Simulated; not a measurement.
# Lattice dynamics of CeMg (Pm-3m), part 3 of 3

How does CeMg (Pm-3m) vibrate, and is this structure a minimum?

DFT PBEsol, scalar-relativistic, plane waves, PAW.

So far. Step 4 (Tight relaxation): The forces vanish by symmetry and the pressure is 0.000 GPa, within the tolerances set. The cell now holds 26.41 Å³/atom. Step 5 (Zone-centre response): Before it was imposed, the acoustic sum rule was missed by 1.5e-4 eV/Å². Small misses are needed for a sound result but don't prove that mesh and cutoff are converged. The lowest optical mode is real, 227 cm⁻¹. The relaxed cell has a = 3.752 Å (conventional setting).

## Step 6: The dispersion (continued)

Interpolated from a 4×4×4 q mesh. Phonon branches along the path, in cm⁻¹:

```csv
point,branch 1,branch 2,branch 3,branch 4,branch 5,branch 6
Γ,0,0,0,227,227,227
halfway,59,66,66,216,223,223
X,86,96,96,198,218,218
halfway,61,61,90,216,222,224
M,6,6,86,226,232,232
halfway,19,78,89,210,222,228
Γ,0,0,0,227,227,227
halfway,70,70,74,218,223,223
R,117,117,117,219,219,219
halfway,54,71,99,217,220,229
X,86,96,96,198,218,218
jump to R,117,117,117,219,219,219
halfway,77,77,95,223,226,226
M,6,6,86,226,232,232
```

The phonon branches as a text plot (rows in cm⁻¹):

```
    227 |****      **************************    ******     *****
    217 |   *********     ***  *    *************************
    207 |    **   **         **                       **
    198 |      ***                                      **
    188 |
    179 |
    169 |
    159 |
    150 |
    140 |
    130 |
    121 |                                     **
    111 |                                    *  ***       **
    101 |                                   *    * ***     **
     92 |      *******   *   *             **     *   ****  ***
     82 |     *****   *** *****      *** **       **   ***   * **
     72 |    **   **      *   **        *  *        ***
     63 |   *                       *    **        *
     53 |           *    *     **      *            **
     43 |  *         *               **                       *
     34 |  *         *          *  **                          *
     24 | *           * *        *
     14 |*                *******  *                            *
      5 |              ***       **
         Γ      X      M          Γ            R        X|R     M
```

Tetrahedra on a 16×16×16 mesh, mean over bins of 2 cm-1. Interpolated from a 4×4×4 q mesh. The phonon density of states by wavenumber; read off at these points:

wavenumber (cm⁻¹), phonon density of states (1/cm⁻¹/cell) and a bar:
```
      5.0      0.000 
     10.0      0.001 
     15.0      0.003 
     20.0      0.007 #
     25.0      0.013 ##
     30.0      0.015 ##
     35.0      0.017 ##
     40.0      0.021 ###
     45.0      0.025 ###
     50.0      0.029 ####
     55.0      0.040 #####
     60.0      0.035 ####
     65.0      0.038 #####
     70.0      0.048 ######
     75.0      0.043 ######
     80.0      0.046 ######
     85.0      0.054 #######
     87.0      0.110 ##############
     90.0      0.080 ##########
     95.0      0.045 ######
    100.0      0.015 ##
    105.0      0.008 #
    110.0      0.005 #
    115.0      0.001 
    120.0      0.000 
    125.0      0.000 
    130.0      0.000 
    135.0      0.000 
    140.0      0.000 
    145.0      0.000 
    150.0      0.000 
    155.0      0.000 
    160.0      0.000 
    165.0      0.000 
    170.0      0.000 
    175.0      0.000 
    180.0      0.000 
    185.0      0.000 
    190.0      0.000 
    195.0      0.000 
    200.0      0.003 
    205.0      0.012 ##
    210.0      0.047 ######
    215.0      0.047 ######
    220.0      0.201 ##########################
    223.0      0.233 ##############################
    225.0      0.199 #########################
    227.0      0.235 ##############################
    230.0      0.055 #######
```

Phonopy on the run's constants, 15x15x15 mesh, Gaussian sigma 2.0 cm-1. Interpolated from a 4×4×4 q mesh. The partial phonon density of states by wavenumber; read off at these points; values in 1/cm⁻¹/cell:

```csv
wavenumber (cm⁻¹),Ce,Mg
-10.0,0,0
-5.0,1.1e-5,6.2e-7
0.0,1.6e-4,3.0e-5
5.0,8.3e-4,1.9e-4
10.0,0.00109,2.2e-4
15.0,0.00224,4.4e-4
20.0,0.00753,0.00147
25.0,0.0127,0.00242
30.0,0.0108,0.00200
35.0,0.00984,0.00172
40.0,0.0225,0.00383
42.0,0.0247,0.00424
45.0,0.0195,0.00332
50.0,0.0252,0.00382
53.4,0.0347,0.00488
55.0,0.0319,0.00438
60.0,0.0290,0.00370
63.1,0.0428,0.00518
65.0,0.0405,0.00471
70.0,0.0360,0.00317
75.0,0.0431,0.00323
80.0,0.0412,0.00233
85.0,0.0671,0.00168
87.5,0.0847,0.00145
90.0,0.0785,0.00115
95.0,0.0437,7.8e-4
100.0,0.0151,2.3e-4
105.0,0.00969,1.8e-4
110.0,0.00444,6.5e-5
115.0,0.00201,1.1e-5
120.0,7.0e-5,0
125.0,0,0
130.0,0,0
135.0,0,0
140.0,0,0
145.0,0,0
150.0,0,0
155.0,0,0
160.0,0,0
165.0,0,0
170.0,0,0
175.0,0,0
180.0,0,0
185.0,0,0
190.0,0,0
195.0,1.2e-6,1.5e-4
200.0,8.9e-5,0.00372
205.0,5.3e-4,0.0132
210.0,0.00149,0.0420
215.0,0.00305,0.0641
220.0,0.00887,0.175
222.4,0.0142,0.198
225.0,0.0204,0.187
230.0,0.0103,0.0650
235.0,2.8e-4,0.00140
240.0,0,0
```

Second derivatives of the energy by pair, one row for each kind of neighbour of each atom listed. Each entry sums the pair over the periodic images of the supercell that the q mesh stands for, and in a polar crystal it holds the long-range dipole part too. Force constants by pair, by row:

```csv
atom,neighbour,distance (Å),third of the trace (eV/Å²),along the pair's line (eV/Å²)
Ce1,itself,0,4.581,–
Ce1,Mg,3.249,-0.4769,-1.575
Ce1,Ce,3.752,-0.1801,-0.2569
Ce1,Ce,5.306,0.0511,0.179
Ce1,Mg,6.222,-0.0048,0.0039
Ce1,Ce,6.499,-0.0324,-0.0671
Mg2,itself,0,4.066,–
Mg2,Ce,3.249,-0.4769,-1.575
Mg2,Mg,3.752,-0.0236,0.0926
Mg2,Mg,5.306,0.0042,6.00e-4
Mg2,Ce,6.222,-0.0048,0.0039
Mg2,Mg,6.499,-5.00e-4,-3.00e-4
```

Harmonic thermodynamic functions per atom, from the density of states. Interpolated from a 4×4×4 q mesh. Thermodynamic functions, by row:

```csv
T (K),F_vib (meV/atom),S (J/mol-atom/K),C_V (J/mol-atom/K)
0,27.09,0,0
50,25.82,6.733,9.759
100,19.88,15.99,17.09
200,-4.41,29.88,22.32
300,-40.51,39.25,23.7
400,-84.92,46.15,24.23
500,-135.7,51.59,24.48
600,-191.5,56.06,24.62
700,-251.6,59.86,24.7
800,-315.4,63.17,24.76
900,-382.4,66.08,24.8
1000,-452.3,68.7,24.82
```

Harmonic mean-square displacement, third of the trace. Interpolated from a 4×4×4 q mesh. Mean square displacements, by row:

| T (K) | Ce1 U_eq (Å²) | Mg2 U_eq (Å²) |
| --- | --- | --- |
| 0 | 0.00187 | 0.00405 |
| 100 | 0.00626 | 0.0084 |
| 300 | 0.01805 | 0.0214 |
| 600 | 0.03595 | 0.04198 |

Symmetry leaves 10 wavevectors to solve. The lowest mode among them, the acoustic zeros apart, lies at q = (0, -0.5, -0.5) and is real, 5.6 cm⁻¹.

## Step 7: Results

| Property | Result |
| --- | --- |
| space group after relaxation (within 0.01 Å) | Pm-3m |
| volume per atom | 26.4 Å³ |
| electronic character | no gap on this mesh |
| highest optical mode at the zone centre (no LO-TO term) | 227 cm⁻¹ |
| lowest optical zone-centre mode | 227 cm⁻¹ |
| lowest mode on the q mesh (acoustic modes at Γ apart) | 5.6 cm⁻¹ |
| highest frequency on the path or at a solved wavevector | 232 cm⁻¹ |
| zero-point energy per atom | 27.1 meV |
| heat capacity at 300 K | 23.7 J/(mol atoms K) |
| vibrational entropy at 300 K | 39.2 J/(mol atoms K) |
| Debye temperature (second moment) | 306 K |
| imaginary modes on the 4×4×4 q mesh | none |

**Reading.** The structure is a minimum as far as tested: no mode is imaginary at the 10 irreducible wavevectors of the 4×4×4 mesh, and the softest away from the acoustic zeros lies at 6 cm⁻¹. The optical modes at Γ form one degenerate level at 227 cm⁻¹. The highest mode in this list at Γ, 227.3 cm⁻¹, is mostly motion of Mg (85 % of the kinetic energy). On the path and the mesh, the widest gap between branches runs from 117 to 198 cm⁻¹. With no gap, or one that is small against the smearing, the frequencies hang on the k mesh and the smearing, most of all near Kohn anomalies. The phonon runs are without spin polarisation, although Ce often carries a moment. The 4f shell is treated without a U, so valence and screening may be off. Spin-orbit coupling is left out, which can matter for the heavy elements here. These are harmonic frequencies at zero temperature: anharmonic shifts, linewidths and thermal expansion are left out.

Measured cost of this study's runs, whether or not they are used above (PBEsol, CeMg, 2 atoms, cutoff 420 eV), all on 4 threads of Intel Xeon Platinum 8488C (Sapphire Rapids), shared host:

| run | k-mesh | q-mesh | runs | wall time |
| --- | --- | --- | --- | --- |
| SCF | 6×6×6 | – | 1 | 0.53 s |
| cell relaxation | 12×12×12 | – | 3 | 2.5 to 6.4 s each |
| DFPT phonons | 12×12×12 | – | 1 | 14 s |
| DFPT phonons | 12×12×12 | 4×4×4 | 1 | 7.1 min |

[Logs are printed without paths, hosts, clocks, repeated set-up lines and the standing remarks that a program may print on its own settings, such as how far it seeks lower states.]

[Hosts, paths, dates, database ids (printed as entryN), source tags and the programs' standing remarks are cut or masked in the printed files.]
